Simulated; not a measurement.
## ZnO (P6_3mc): V_O, q = +2

Wanted: the geometry of V_O at charge +2 in ZnO (P6_3mc), and the states that it brings. We take a cell of 72 host atoms with 1 O taken out.

Calculated with an electronic-structure code; plane-wave PAW DFT, r2SCAN and PBEsol; relaxation and single points of a defect supercell at fixed charge in a uniform background.

This is a report of a sequence of runs, with most program output left out.

**1. Set-up**

The cell holds 71 atoms: 36 Zn and 35 O. Its edges and angles: a = 9.705 Å, b = 9.705 Å, c = 10.424 Å, α = 90.0°, β = 90.0°, γ = 120.0°. It derives from ZnO (space group P6_3mc). Nearest the centre at fractional (0.556, 0.444, 0.440): Zn30 at 1.97 Å, Zn61 at 1.97 Å, Zn37 at 1.97 Å, Zn33 at 1.98 Å, O59 at 3.21 Å, O28 at 3.21 Å, O35 at 3.21 Å, O32 at 3.21 Å. The cell carries charge +2.

The host's dielectric constants go in as inputs: (5.30, 5.30, 5.34) for the electrons alone, (10.07, 10.07, 10.93) with the ions, from a response run on this crystal (DFPT, PBEsol) at that run's own cell.

The cell's shortest repeat is 9.7 Å.

**2. Relaxing the atoms, r2SCAN**

Each atom starts 0.05 Å or so off its site in a random direction: a symmetric start keeps its symmetry, and would miss off-centre moves and Jahn–Teller distortions. Forces are taken at one point at (¼, ¼, ¼). The cell holds 2 electrons fewer than the neutral one, with a uniform background that keeps it neutral on the whole.

Input file qp2.relax/input.yaml:

```yaml
crystal:
  lattice:
    - [9.70468648, 0.0, 0.0]
    - [-4.85234324, 8.40450503, 0.0]
    - [0.0, 0.0, 10.424417]
  atoms:
    - { symbol: Zn, position: [0.22222222, 0.11111111, 0.25020876] }
    - { symbol: Zn, position: [0.11111111, 0.22222222, 0.00020876] }
    - { symbol: O, position: [0.22222222, 0.11111111, 0.43994624] }
    - { symbol: O, position: [0.11111111, 0.22222222, 0.18994624] }
    - { symbol: Zn, position: [0.22222222, 0.11111111, 0.75020876] }
    - { symbol: Zn, position: [0.11111111, 0.22222222, 0.50020876] }
    - { symbol: O, position: [0.22222222, 0.11111111, 0.93994624] }
    - { symbol: O, position: [0.11111111, 0.22222222, 0.68994624] }
    - { symbol: Zn, position: [0.22222222, 0.44444444, 0.25020876] }
    - { symbol: Zn, position: [0.11111111, 0.55555556, 0.00020876] }
    - { symbol: O, position: [0.22222222, 0.44444444, 0.43994624] }
    - { symbol: O, position: [0.11111111, 0.55555556, 0.18994624] }
    - { symbol: Zn, position: [0.22222222, 0.44444444, 0.75020876] }
    - { symbol: Zn, position: [0.11111111, 0.55555556, 0.50020876] }
    - { symbol: O, position: [0.22222222, 0.44444444, 0.93994624] }
    - { symbol: O, position: [0.11111111, 0.55555556, 0.68994624] }
    - { symbol: Zn, position: [0.22222222, 0.77777778, 0.25020876] }
    - { symbol: Zn, position: [0.11111111, 0.88888889, 0.00020876] }
    - { symbol: O, position: [0.22222222, 0.77777778, 0.43994624] }
    - { symbol: O, position: [0.11111111, 0.88888889, 0.18994624] }
    - { symbol: Zn, position: [0.22222222, 0.77777778, 0.75020876] }
    - { symbol: Zn, position: [0.11111111, 0.88888889, 0.50020876] }
    - { symbol: O, position: [0.22222222, 0.77777778, 0.93994624] }
    - { symbol: O, position: [0.11111111, 0.88888889, 0.68994624] }
    - { symbol: Zn, position: [0.55555556, 0.11111111, 0.25020876] }
    - { symbol: Zn, position: [0.44444444, 0.22222222, 0.00020876] }
    - { symbol: O, position: [0.55555556, 0.11111111, 0.43994624] }
    - { symbol: O, position: [0.44444444, 0.22222222, 0.18994624] }
    - { symbol: Zn, position: [0.55555556, 0.11111111, 0.75020876] }
    - { symbol: Zn, position: [0.44444444, 0.22222222, 0.50020876] }
    - { symbol: O, position: [0.55555556, 0.11111111, 0.93994624] }
    - { symbol: O, position: [0.44444444, 0.22222222, 0.68994624] }
    - { symbol: Zn, position: [0.55555556, 0.44444444, 0.25020876] }
    - { symbol: Zn, position: [0.44444444, 0.55555556, 0.00020876] }
    - { symbol: O, position: [0.44444444, 0.55555556, 0.18994624] }
    - { symbol: Zn, position: [0.55555556, 0.44444444, 0.75020876] }
    - { symbol: Zn, position: [0.44444444, 0.55555556, 0.50020876] }
    - { symbol: O, position: [0.55555556, 0.44444444, 0.93994624] }
    - { symbol: O, position: [0.44444444, 0.55555556, 0.68994624] }
    - { symbol: Zn, position: [0.55555556, 0.77777778, 0.25020876] }
    - { symbol: Zn, position: [0.44444444, 0.88888889, 0.00020876] }
    - { symbol: O, position: [0.55555556, 0.77777778, 0.43994624] }
    - { symbol: O, position: [0.44444444, 0.88888889, 0.18994624] }
    - { symbol: Zn, position: [0.55555556, 0.77777778, 0.75020876] }
    - { symbol: Zn, position: [0.44444444, 0.88888889, 0.50020876] }
    - { symbol: O, position: [0.55555556, 0.77777778, 0.93994624] }
    - { symbol: O, position: [0.44444444, 0.88888889, 0.68994624] }
    - { symbol: Zn, position: [0.88888889, 0.11111111, 0.25020876] }
    - { symbol: Zn, position: [0.77777778, 0.22222222, 0.00020876] }
    - { symbol: O, position: [0.88888889, 0.11111111, 0.43994624] }
    - { symbol: O, position: [0.77777778, 0.22222222, 0.18994624] }
    - { symbol: Zn, position: [0.88888889, 0.11111111, 0.75020876] }
    - { symbol: Zn, position: [0.77777778, 0.22222222, 0.50020876] }
    - { symbol: O, position: [0.88888889, 0.11111111, 0.93994624] }
    - { symbol: O, position: [0.77777778, 0.22222222, 0.68994624] }
    - { symbol: Zn, position: [0.88888889, 0.44444444, 0.25020876] }
    - { symbol: Zn, position: [0.77777778, 0.55555556, 0.00020876] }
    - { symbol: O, position: [0.88888889, 0.44444444, 0.43994624] }
    - { symbol: O, position: [0.77777778, 0.55555556, 0.18994624] }
    - { symbol: Zn, position: [0.88888889, 0.44444444, 0.75020876] }
    - { symbol: Zn, position: [0.77777778, 0.55555556, 0.50020876] }
    - { symbol: O, position: [0.88888889, 0.44444444, 0.93994624] }
    - { symbol: O, position: [0.77777778, 0.55555556, 0.68994624] }
    - { symbol: Zn, position: [0.88888889, 0.77777778, 0.25020876] }
    - { symbol: Zn, position: [0.77777778, 0.88888889, 0.00020876] }
    - { symbol: O, position: [0.88888889, 0.77777778, 0.43994624] }
    - { symbol: O, position: [0.77777778, 0.88888889, 0.18994624] }
    - { symbol: Zn, position: [0.88888889, 0.77777778, 0.75020876] }
    - { symbol: Zn, position: [0.77777778, 0.88888889, 0.50020876] }
    - { symbol: O, position: [0.88888889, 0.77777778, 0.93994624] }
    - { symbol: O, position: [0.77777778, 0.88888889, 0.68994624] }
  host:
    repeats: [3, 3, 2]
    atoms:
      - { symbol: Zn, position: [0.66666667, 0.33333333, 0.50041752] }
      - { symbol: Zn, position: [0.33333333, 0.66666667, 0.00041752] }
      - { symbol: O, position: [0.66666667, 0.33333333, 0.87989248] }
      - { symbol: O, position: [0.33333333, 0.66666667, 0.37989248] }
total_charge: 2
basis:
  ecutwfc: 500
  xc_grid: 2
hamiltonian:
  xc: r2scan
  pseudopotentials: { kind: paw, paw: { folder: soft_1 } }
kpoints:
  mp_grid: { grid: [1, 1, 1], shift: [0.25, 0.25, 0.25] }
scf:
  occupations: { method: fixed }
  max_iter: 60
output:
  forces: true
  charged_corrections:
    epsilon: [5.3, 5.3, 5.34]
    static_epsilon: [10.07, 10.07, 10.93]
    defect_position: [0.555556, 0.444444, 0.439946]
relax:
  f_tol: 0.02
  max_steps: 80
  random_displacement: { amplitude: 0.05, seed: 7511 }
checkpoint:
  write: "../qp2.relax.run"
  compress: false
  write_wavefunctions: true
  write_every: 100000
```

The run is started by

```bash
$ dft run input.yaml --threads 4 --pin off --max-ram 15073MiB --backend cpu --events-out ev --progress --plain --runs-dir out
```

Elapsed: 2.7 min, on 4 threads of Arm Neoverse V2, shared host; peak memory 2.8 GiB; 10 min of CPU time.

Step by step:

```tsv
step	energy less that of the first step (eV)	largest force component (eV/Å)
1	0.0000	1.6454
2	-1.3223	1.1667
3	-2.3792	0.3544
4	-2.4793	0.0482
5	-2.4819	0.0157
```

The atoms that moved most (Å, from the sites as typed, ahead of the random displacement, the mean shift of all atoms taken out):

```tsv
atom	dx	dy	dz	length
Zn33	0.003	-0.002	-0.474	0.474
Zn37	-0.333	0.193	0.156	0.415
Zn30	-0.004	-0.378	0.153	0.408
Zn61	0.325	0.191	0.154	0.407
Zn34	-0.048	0.028	-0.042	0.070
Zn26	-0.004	-0.050	-0.043	0.066
O38	-0.003	0.002	0.066	0.066
Zn57	0.041	0.028	-0.042	0.065
```

The largest force component ends at 0.0157 eV/Å, within the tolerance of 0.02 eV/Å. The energy fell by 2.48 eV, counted from the randomly displaced start.

The atoms nearest to the centre after the run:

```tsv
atom	distance (Å)
Zn30	2.374
Zn61	2.381
Zn37	2.386
Zn33	2.451
O35	3.211
O28	3.212
O59	3.215
O27	3.218
O3	3.221
O58	3.224
O11	3.224
O32	3.228
O39	3.228
O66	3.229
O42	3.229
O63	3.233
```

**3. Levels and charges at this geometry**

The relaxed structure is kept and the sampling changed to a 2×2×2 shifted mesh. This run also reports how far each state near the gap is spread.

The sampling is now a 2×2×2 shifted mesh.

Input file qp2.point/input.yaml:

```yaml
crystal:
  checkpoint: "../qp2.relax.run"
  host: checkpoint
total_charge: 2
basis:
  ecutwfc: 500
  xc_grid: 2
hamiltonian:
  xc: r2scan
  pseudopotentials: { kind: paw, paw: { folder: soft_1 } }
kpoints:
  mp_grid: { grid: [2, 2, 2], shift: [0.5, 0.5, 0.5] }
scf:
  occupations: { method: fermi_dirac, width: 0.01 }
  max_iter: 60
output:
  forces: true
  eigenvalues: true
  charged_corrections:
    epsilon: [5.3, 5.3, 5.34]
    static_epsilon: [10.07, 10.07, 10.93]
    defect_position: [0.555556, 0.444444, 0.439946]
  eigenstates: { localisation: true }
  populations: true
  band_densities: [{ bands: [v1, v1] }, { bands: [c1, c1] }]
  write_density: true
  write_potential: true
  volumetric_format: npy
checkpoint:
  read: "../qp2.relax.run"
  write: "../qp2.point.run"
  compress: false
  write_wavefunctions: false
  write_every: 100000
```

Run time: 2.7 min. Hardware: 4 threads; peak memory 7.2 GiB.

Under r2SCAN at a 2×2×2 shifted mesh the largest force component on this structure is 0.02 eV/Å.

States next to the filling edge at the first k-point, on the run's own zero (eigenstates.tsv). The participation number counts the atoms that a state is spread over, of 71; bands count from 0.

```tsv
spin	band	energy (eV)	occupation	participation	largest share on	share
both	314	6.374	2.00	47.7	O4	0.05
both	315	6.435	2.00	54.2	O15	0.04
both	316	6.450	2.00	53.2	O15	0.04
both	317	6.460	2.00	51.2	O31	0.05
both	318	6.590	2.00	52.9	O50	0.04
both	319	6.681	2.00	47.3	O23	0.04
both	320	9.047	0.00	27.5	Zn37	0.09
both	321	9.742	0.00	42.7	Zn61	0.07
both	322	10.221	0.00	54.4	Zn37	0.05
both	323	10.346	0.00	52.9	Zn33	0.05
both	324	10.903	0.00	55.9	Zn18	0.04
```

Under r2SCAN at the first k-point of a 2×2×2 shifted mesh, the highest filled state is spread over 47 of 71 atoms, and the lowest empty one, 2.37 eV above it, is spread over 27 of 71 atoms.

Löwdin populations of the atoms near the centre, and their excess over far atoms of the same element, which can also hold differences between inequivalent host sites (the log counts sites from 0):

```tsv
atom	distance from the centre (Å)	electrons	excess
Zn30	2.37	10.563	0.048
Zn61	2.38	10.563	0.048
Zn37	2.39	10.563	0.048
Zn33	2.45	10.555	0.041
O35	3.21	7.300	-0.006
O28	3.21	7.299	-0.006
O59	3.22	7.299	-0.006
O27	3.22	7.296	-0.010
```

Smooth density of the highest filled band in the ac plane at fractional y = 0.444, through the centre, with atoms of Zn and O within 0.45 Å of it.

Ten steps, logarithmic in the rise over the least value, from '_' (-0.05 × 1e-2 Å⁻³) to '@' (6.09 × 1e-2 Å⁻³), each cell a mean:
```
::..::--**%%%%##++::....--**%%%%##==::....--**%%%%##++
::....==##@@@@%%++--....--**%%%%##++::....--##@@@@%%++
::....::==++==++--::....::----::==--......::==++==++--
......................................................
........::--==::............::--::..........::--==--..
........==%%@@**::........--**##++..........--##@@**::
::----::--**##==..::::::..::==++--..::::::..::**##++..
::----::..........::--::............::----::..........
::::::::............::::..............::::............
......................................................
......................................................
......................................................
........::====--::..........................::====--..
........--++++==::..........................--++++==::
..........::..::................................::::..
......................................................
........::----::::..........................::----::::
::::::::++%%@@##--::::................::::::==%%@@##--
--====::--##%%**::------::==##%%**::::----::--##%%**::
--====--....__..::--==--::--**##++::::----::....__..::
::----::..........::::::....____....::::::::..........
......................................................
..::::................................................
::--::::----::--::::::::::----..--::::::::::----::--::
```
Columns run along a (9.7 Å), rows up along c (10.4 Å). Atoms in or near the plane, at fractional coordinates: Zn at (0.22, 0.25), O at (0.22, 0.44), Zn at (0.22, 0.75), O at (0.22, 0.94), Zn at (0.56, 0.20), Zn at (0.56, 0.76), O at (0.56, 0.95), Zn at (0.89, 0.25), O at (0.89, 0.44), Zn at (0.89, 0.75), O at (0.89, 0.94).

Smooth density of the lowest empty band in the ac plane at fractional y = 0.444, through the centre, with atoms of Zn and O within 0.45 Å of it.

Values in units of 1e-2 Å⁻³, 13 rows by 16 columns, each cell a mean:
```
0.1 0.1 0.2 1.6 1.0 0.1 0.1 0.1 1.1 1.3 0.1 0.1 0.1 0.7 1.8 0.3
0.1 0.1 0.1 0.5 0.3 0.1 0.1 0.1 0.3 0.3 0.1 0.1 0.1 0.2 0.5 0.1
0.1 0.1 0.1 0.2 0.2 0.2 0.2 0.2 0.2 0.2 0.2 0.2 0.2 0.2 0.2 0.1
0.0 0.0 0.1 0.4 0.2 0.1 0.1 0.1 0.2 0.2 0.1 0.1 0.1 0.2 0.4 0.1
0.0 0.0 0.1 0.2 0.2 0.1 0.1 0.2 0.5 0.5 0.2 0.1 0.1 0.2 0.2 0.1
0.2 0.2 0.2 0.1 0.1 0.5 0.9 1.3 1.6 1.6 1.3 0.9 0.5 0.2 0.1 0.1
0.4 0.4 0.3 1.2 1.5 0.4 1.5 2.3 2.6 2.6 2.3 1.6 0.5 1.2 1.5 0.3
0.3 0.3 0.5 2.1 2.7 0.2 1.0 1.9 2.4 2.4 2.0 1.2 0.3 2.2 2.5 0.6
0.2 0.2 0.2 0.1 0.1 0.2 0.6 1.2 1.7 1.7 1.2 0.6 0.2 0.1 0.1 0.2
0.1 0.1 0.1 0.4 0.2 0.1 0.1 0.5 1.0 1.1 0.5 0.1 0.1 0.2 0.4 0.1
0.0 0.0 0.1 0.1 0.1 0.0 0.0 0.1 1.3 1.7 0.1 0.0 0.0 0.1 0.1 0.1
0.1 0.1 0.1 0.1 0.1 0.1 0.1 0.1 0.1 0.1 0.1 0.1 0.1 0.1 0.1 0.1
0.1 0.1 0.1 0.1 0.1 0.1 0.2 0.1 0.1 0.1 0.1 0.2 0.2 0.1 0.1 0.1
```
Columns run along a (9.7 Å), rows up along c (10.4 Å). Atoms in or near the plane, at fractional coordinates: Zn at (0.22, 0.25), O at (0.22, 0.44), Zn at (0.22, 0.75), O at (0.22, 0.94), Zn at (0.56, 0.20), Zn at (0.56, 0.76), O at (0.56, 0.95), Zn at (0.89, 0.25), O at (0.89, 0.44), Zn at (0.89, 0.75), O at (0.89, 0.94).

Electrostatic potential energy in the ac plane at fractional y = 0.444, through the centre, with atoms of Zn and O within 0.45 Å of it. With pseudopotentials it is smooth inside the atoms' cores, unlike the true potential.

Values in eV, 13 rows by 16 columns, each cell a mean:
```
  7   7  -1 -32 -16   8   6   6 -25 -28   5   6   8 -12 -33  -5
 11  11   8  -8   1  11  11  10  -1  -3  10  11  11   3  -9   6
  9  10  -9 -37 -22   7  10   2 -31 -34  -2  10   8 -17 -37 -14
  9   9 -13 -43 -28   6  10   0 -36 -38  -3  10   8 -23 -44 -19
 11  11   9   3   7  10  11  10   6   5  10  11  11   7   3   8
  8   8  10  11  10   9   9  10  11  11  10   9   9  10  11  10
  4   2   5 -13  -4   8   8   9  10  10   9   8   8  -2 -14   4
  9   9   2 -28 -14  10  10  10  10  10  10  10  11 -10 -29  -1
 10  11   6  -7   0  10  11  10   8   8  10  11  10   2  -8   4
  9   9 -16 -49 -36   4  11   4 -24 -27   1  10   7 -31 -50 -23
 10  10  -1 -23 -12   8  10  -2 -41 -44  -6  10   9  -8 -24  -4
 11  10  11  10  10  11  10   8   1   0   8  10  11  10  10  10
  6   5   9   6   9   7   5   9   6   5   9   5   7   9   6  10
```
Columns run along a (9.7 Å; values clipped at the 3rd and 97th percentile), rows up along c (10.4 Å). Atoms in or near the plane, at fractional coordinates: Zn at (0.22, 0.25), O at (0.22, 0.44), Zn at (0.22, 0.75), O at (0.22, 0.94), Zn at (0.56, 0.20), Zn at (0.56, 0.76), O at (0.56, 0.95), Zn at (0.89, 0.25), O at (0.89, 0.44), Zn at (0.89, 0.75), O at (0.89, 0.94).

[end of part 1 of 2]

[Logs are printed without paths, hosts, clocks, repeated set-up lines and the standing remarks that a program may print on its own settings, such as how far it seeks lower states.]

[Hosts, paths, dates, database ids (printed as entryN), source tags and the programs' standing remarks are cut or masked in the printed files.]

[A defect's name tells the site on which it was built; relaxed atoms can leave that site.]

[For some hosts the program warned that the k-mesh of the response run may be too coarse for force constants and the static dielectric constant; such warnings are not shown here.]
